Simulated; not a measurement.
# Ga_Si (+1) in a 72-atom cell of SiO2 (P3_121), part 2 of 2

One charge state (+1) of a substitutional impurity in SiO2 (P3_121), run in a cell of 72 host atoms with 1 Si taken out and 1 Ga put in.

Plane-wave PAW DFT, r2SCAN; relaxation and single points of a defect supercell at fixed charge in a uniform background.

So far: Set-up; Relaxing the atoms, r2SCAN.

## Step 3: Levels and charges at this geometry

Level of this step: plane-wave PAW DFT, r2SCAN; single point of a charged defect supercell on the structure relaxed with r2SCAN; PAW set soft_1.

Defect states can disperse in a cell of this size, so the energy is taken again at a 2×2×2 shifted mesh, on the relaxed structure. This run also reports how far each state near the gap is spread.

The sampling is now a 2×2×2 shifted mesh.

Input file qp1.point/input.yaml:

```yaml
crystal:
  checkpoint: "../qp1.relax_smeared.run"
  host: checkpoint
total_charge: 1
basis:
  ecutwfc: 500
  xc_grid: 2
hamiltonian:
  xc: r2scan
  pseudopotentials: { kind: paw, paw: { folder: soft_1 } }
kpoints:
  mp_grid: { grid: [2, 2, 2], shift: [0.5, 0.5, 0.5] }
scf:
  occupations: { method: fermi_dirac, width: 0.01 }
  max_iter: 80
output:
  forces: true
  eigenvalues: true
  charged_corrections:
    epsilon: [2.49, 2.49, 2.52]
    static_epsilon: [4.64, 4.64, 4.86]
    defect_position: [0.265514, 0.265514, 0.5]
  eigenstates: { localisation: true }
  populations: true
  band_densities: [{ bands: [v1, v1] }, { bands: [c1, c1] }]
  write_density: true
  write_potential: true
  volumetric_format: npy
  elf: true
checkpoint:
  read: "../qp1.relax_smeared.run"
  write: "../qp1.point.run"
  compress: false
  write_wavefunctions: false
  write_every: 100000
```

On the command line:

```sh
dft run input.yaml --threads 8 --pin off --max-ram 22609MiB --backend cpu --events-out ev --progress --plain --runs-dir out
```

Numbers of over 12 decimals in the logs are rounded to 6 here.

What it wrote:

```text
[...]
crystal.checkpoint: the structure is that of <dir>, a `relax` run, at its step 8: its result, under r2scan at a charge of 1 e; 72 atoms read, 0 with a starting moment; crystal.structure_sha256 for this input is
[...]
Crystal: 72 atoms, lattice volume = 908.797 Å³
Basis set: ecut = 500 eV, 23025 PW (Γ), exchange–correlation on 144×144×160 points (8 copies of the dense FFT grid, shifted against one another)
Bands: 268, of which v1, the nominal top of the filled ones, is band 196 counted from 1 (195 counted from 0)
Symmetry: 1 space group operations
[...]
k-points: 4 of 8 (time reversal used)
[...]
SCF iter  20: F=-45869.355179 eV  HF=-45869.355179 eV  |F-HF|=6.38e-8  |Δ(HF+E_count)|=   6.76e-9  Δρ=2.25e-6  dr2=7.10e-8  dr2_τ=8.42e-10  ethr=2.55e-11  ⟨swp⟩=10.2  Hψ=6545  notcnv=0
SCF 1 converged in 20 iterations: F = -45869.355179 eV  dr2 = 7.10e-8
[...]
SCF converged after 20 iterations
Free energy (F): -45869.355179 eV
[...]
Internal energy: -45869.329054 eV  (E = F + TS)
E sigma→0 (E₀):  -45869.342116 eV
Entropy (-TS):   -0.026124 eV (-0.363 meV/atom)
Fermi energy:    2.009591 eV
[...]
--- Forces (eV/Å), atoms counted from 1 ---
  atom   1  Si    -0.00363008     0.00738739    -0.03513097
  atom   2  Si    -0.03547246     0.03731059    -0.01891905
  [... 1 atom left out ...]
  atom   4  O      0.02265455    -0.00744871     0.01114222
  [... 4 atoms left out ...]
  atom   9  O     -0.00371848    -0.02350982    -0.01569927
  atom  10  Ga     0.01309539     0.01202738     0.00053461
  [... 1 atom left out ...]
  atom  12  Si    -0.02628096    -0.04101303     0.03909911
  [... 1 atom left out ...]
  atom  14  O     -0.01381176    -0.01427383     0.02123245
  [... 1 atom left out ...]
  atom  16  O     -0.00506591     0.01171614    -0.02118575
  [... 13 atoms left out ...]
  atom  30  Si     0.03309114    -0.01082980    -0.00658898
  [... 1 atom left out ...]
  atom  32  O      0.00744113    -0.01305195    -0.02283461
  [... 5 atoms left out ...]
  atom  38  Si     0.01920253     0.03848912     0.03331848
  [... 34 atoms left out ...]
  max |Σ_I F_I| component: 7.42e-4 eV/Å
[...]
F Makov-Payne    = n/a  (the rows are of the electrons' constant alone; dft place-levels tells what screens the charge)
[...]
--- Band table (eV) ---
[...]
[... further k-points left out ...]
--- Löwdin populations: 72 sites ---
  site symbol       q [e]
     0     Si      2.1876
     1     Si      2.2028
  [... 1 atom left out ...]
     3      O      6.6966
  [... 4 atoms left out ...]
     8      O      6.7012
     9     Ga     11.7578
  [... 1 atom left out ...]
    11     Si      2.2034
  [... 1 atom left out ...]
    13      O      6.7024
  [... 1 atom left out ...]
    15      O      6.6969
  [... 13 atoms left out ...]
    29     Si      2.2047
  [... 1 atom left out ...]
    31      O      6.7638
  [... 5 atoms left out ...]
    37     Si      2.2043
  [... 34 atoms left out ...]
  spilling = 0.012918 (of n_electrons = 392.000000)
--- Band densities, each state counted as filled ---
  window                                       electrons  max residual (eV)  cut levels
  bands: [v1, v1]                               2.000000             6.2e-9           0
  bands: [c1, c1]                               2.000000             6.8e-9           0
```

Wall time 1.8 min (8 threads of Arm Neoverse V2, shared host); peak memory 5.7 GiB; 13 min of CPU time.

In the SCF lines HF is the Harris–Foulkes energy and dr2 the Hartree energy of the density residual, in eV; the loop may stop once dr2 is under the threshold and the program's other checks hold. Hψ counts applications of the Hamiltonian.

Under r2SCAN at a 2×2×2 shifted mesh the largest force component on this structure is 0.09 eV/Å.

From eigenstates.tsv, first k-point; energies on the run's zero. The participation number counts the atoms that a state is spread over, of 72; bands count from 0.

```csv
spin,band,energy (eV),occupation,participation,largest share on,share
both,191,1.871,2.00,38.5,O7,0.05
both,192,1.900,2.00,35.0,O9,0.07
both,193,1.926,2.00,31.1,O58,0.06
both,194,1.981,1.89,34.6,O16,0.07
both,195,1.995,1.63,25.3,O16,0.10
both,196,2.019,0.56,18.7,O9,0.11
both,197,9.360,0.00,43.0,Ga10,0.08
both,198,9.971,0.00,35.8,Ga10,0.10
both,199,10.226,0.00,56.6,O40,0.03
both,200,10.364,0.00,54.8,O5,0.04
both,201,10.779,0.00,50.9,Ga10,0.05
```

Valence electrons by atom (Löwdin), nearest atoms first, with the excess over far atoms of the same element, which can also hold differences between inequivalent host sites (the log counts sites from 0):

```csv
atom,distance from the centre (Å),electrons,excess
Ga10,0.10,11.758,-
O4,1.75,6.697,-0.079
O16,1.77,6.697,-0.079
O9,1.86,6.701,-0.075
O14,1.86,6.702,-0.073
Si2,3.09,2.203,0.013
Si12,3.10,2.203,0.014
Si38,3.17,2.204,0.015
```

Valence density in the ac plane at fractional y = 0.266, through the centre, with atoms of Si and O and Ga within 0.45 Å of it. It is the smooth field of the valence electrons, not physical close to the nuclei.

Values in e/Å³, 13 rows by 16 columns, each cell a mean:
```
 0  0  1  1  0  1  4  3  0  0  1  1  0  1  4  3
 0  1  2  2  0  0  1  1  0  1  2  1  0  0  1  1
 0  0  0  0  0  0  0  0  0  0  0  0  0  0  0  0
 1  0  0  0  0  0  0  0  1  0  0  0  0  0  0  0
 0  0  0  0  0  0  0  0  0  0  0  0  0  0  0  0
 0  0  0  1  2  1  0  0  0  0  0  0  0  0  0  0
 0  0  0  3 19  3  1  2  0  0  0  0  0  1  2  2
 0  0  1  1  1  0  2  3  1  0  1  1  0  1  3  3
 0  0  1  1  0  0  0  0  0  0  1  1  0  0  0  0
 1  0  0  0  0  0  0  0  1  0  0  0  0  0  0  0
 0  0  0  0  0  0  0  0  0  0  0  0  0  0  0  0
 0  0  0  0  0  0  0  0  0  0  0  0  0  0  0  0
 0  0  0  0  0  0  0  0  0  0  0  0  0  0  0  0
```
Columns run along a (9.8 Å), rows up along c (10.8 Å). Atoms in or near the plane, at fractional coordinates: Si at (0.27, 0.00), Si at (0.00, 0.33), O at (0.46, 0.44), Ga at (0.28, 0.50), Si at (0.00, 0.83), O at (0.43, 0.94), Si at (0.77, 0.00), Si at (0.51, 0.33), O at (0.94, 0.44), Si at (0.77, 0.50), Si at (0.50, 0.83), O at (0.93, 0.94).

Electrostatic potential energy in the ac plane at fractional y = 0.266, through the centre, with atoms of Si and O and Ga within 0.45 Å of it. With pseudopotentials it is smooth inside the atoms' cores, unlike the true potential.

Ten even steps from '0' (-32 eV) to '9' (10 eV), each cell a mean:
```
9999840211301699998402112015
7787434336200377875443362003
1254116888743212552268887432
2115568999984020166799999840
1027899999985110279999999850
3468999999987534689999999875
8889999999999877899999999998
9999999999999999999999999999
9999999999999999999999999999
9999987778999999999887788999
9999867886799999998631137999
9999869998687899998404305779
9999868998631279998512113014
7888876766720057886543353002
2257447888974312463268888432
1026669999986111056689999840
1027899999986100168999999850
3468999999998644689999999875
7789999999999877899999999998
9999999999999999999999999999
9999999999999999999999999999
9999987678999999999877789999
9999862114799999998621147999
9999830431678999998304216789
```
Columns run along a (9.8 Å; values clipped at the 3rd and 97th percentile), rows up along c (10.8 Å). Atoms in or near the plane, at fractional coordinates: Si at (0.27, 0.00), Si at (0.00, 0.33), O at (0.46, 0.44), Ga at (0.28, 0.50), Si at (0.00, 0.83), O at (0.43, 0.94), Si at (0.77, 0.00), Si at (0.51, 0.33), O at (0.94, 0.44), Si at (0.77, 0.50), Si at (0.50, 0.83), O at (0.93, 0.94).

ELF in the ac plane at fractional y = 0.266, through the centre, with atoms of Si and O and Ga within 0.45 Å of it. It is the smooth field of the valence electrons, not physical close to the nuclei.

Ten even steps from '0' (0.01) to '9' (0.83), each cell a mean:
```
6115775228999961146742289889
6258999528978962489994289779
4279999514899942799995158999
2158998401466321589984014664
3323554100011233234541000111
7752000000002588620000000024
8863000000003799740000000025
6641002331002688630001210014
3310002442000244200012331001
0000001221000000000013431000
1000011111123310001112222232
5100110001378862001112237898
7202321001698983025642279889
7236874112798994268995279779
5269998411689972489996137999
2158998500256421379985113664
3324565300011123234553000111
8852110000001478731000000025
8873000000002589851000000036
8762000121001578630001100025
4420001343100244200012320002
0000012454100000000113321000
0000011222123200000112212232
4001221223788730001112237898
```
Columns run along a (9.8 Å), rows up along c (10.8 Å). Atoms in or near the plane, at fractional coordinates: Si at (0.27, 0.00), Si at (0.00, 0.33), O at (0.46, 0.44), Ga at (0.28, 0.50), Si at (0.00, 0.83), O at (0.43, 0.94), Si at (0.77, 0.00), Si at (0.51, 0.33), O at (0.94, 0.44), Si at (0.77, 0.50), Si at (0.50, 0.83), O at (0.93, 0.94).

From the caveats of place-levels on the r2SCAN run of this state at a 2×2×2 shifted mesh, each cut to its opening words:

- charge +1: it parts from the run at its places by a charge that spreads by about 4.8 Å along one vector (1.9 Å or more is wide), by its potential at epsilon [2.49, 2.49, [...]
- charge +1: its alignment with the host at atomic sites is doubtful: the mean over the far sites moves by +0.0729 eV from their farther parts to their nearer, more than [...]
- charge +1: its displacements don't fall off away from the defect: farther atoms stand 0.049 Å off the host's places

## Step 4: Outcome

| Item | Value |
| --- | --- |
| charge | +1 |
| total moment | none, the run has no spin polarisation |
| energy over the lowest state of this charge, uncorrected | 0.20 eV |
| energy gained in the first finished relaxation of this state as set up | 6.29 eV, from the randomly displaced start |
| largest displacement from the ideal sites | 0.28 Å |
| neighbours of Ga10 | O 1.80, O 1.80, O 1.81, O 1.81, Si 3.14, Si 3.14, Si 3.14, Si 3.14 Å |
| move of Ga10 off its site | 0.09 Å |
| states at the filling edge | filled in part |

At charge +1 the cell relaxes by 6.29 eV from its start (a figure that depends in part on that start) in its first finished relaxation; after the last one (r2SCAN) atoms stand up to 0.28 Å from the ideal sites. place-levels (r2SCAN) holds charge +1 at 2 μB (lowest) and 0 μB (0.13 eV over the lowest), and puts (+1/0) at 0.00 eV (with band filling) above the valence top, with a gap of 6.60 eV. Another run of this charge, with another spin or start, lies 0.20 eV lower under r2SCAN at a 2×2×2 shifted mesh, a margin that sampling or further relaxation can turn. The energy fell by 6.288 eV from the randomly displaced start; against the sites as typed, O14 ends farthest off, by 0.28 Å, once the mean shift is taken out. Under r2SCAN at a 2×2×2 shifted mesh, some levels at the filling edge are filled in part, under a smearing of 0.01 eV. Fixed occupations did not converge here, and a width of 0.01 eV did. Keep in mind: r2SCAN makes the gap too small and tends to spread out bound carriers.

[Logs are printed without paths, hosts, clocks, repeated set-up lines and the standing remarks that a program may print on its own settings, such as how far it seeks lower states.]

[Hosts, paths, dates, database ids (printed as entryN), source tags and the programs' standing remarks are cut or masked in the printed files.]

[A defect's name tells the site on which it was built; relaxed atoms can leave that site.]

[For some hosts the program warned that the k-mesh of the response run may be too coarse for force constants and the static dielectric constant; such warnings are not shown here.]
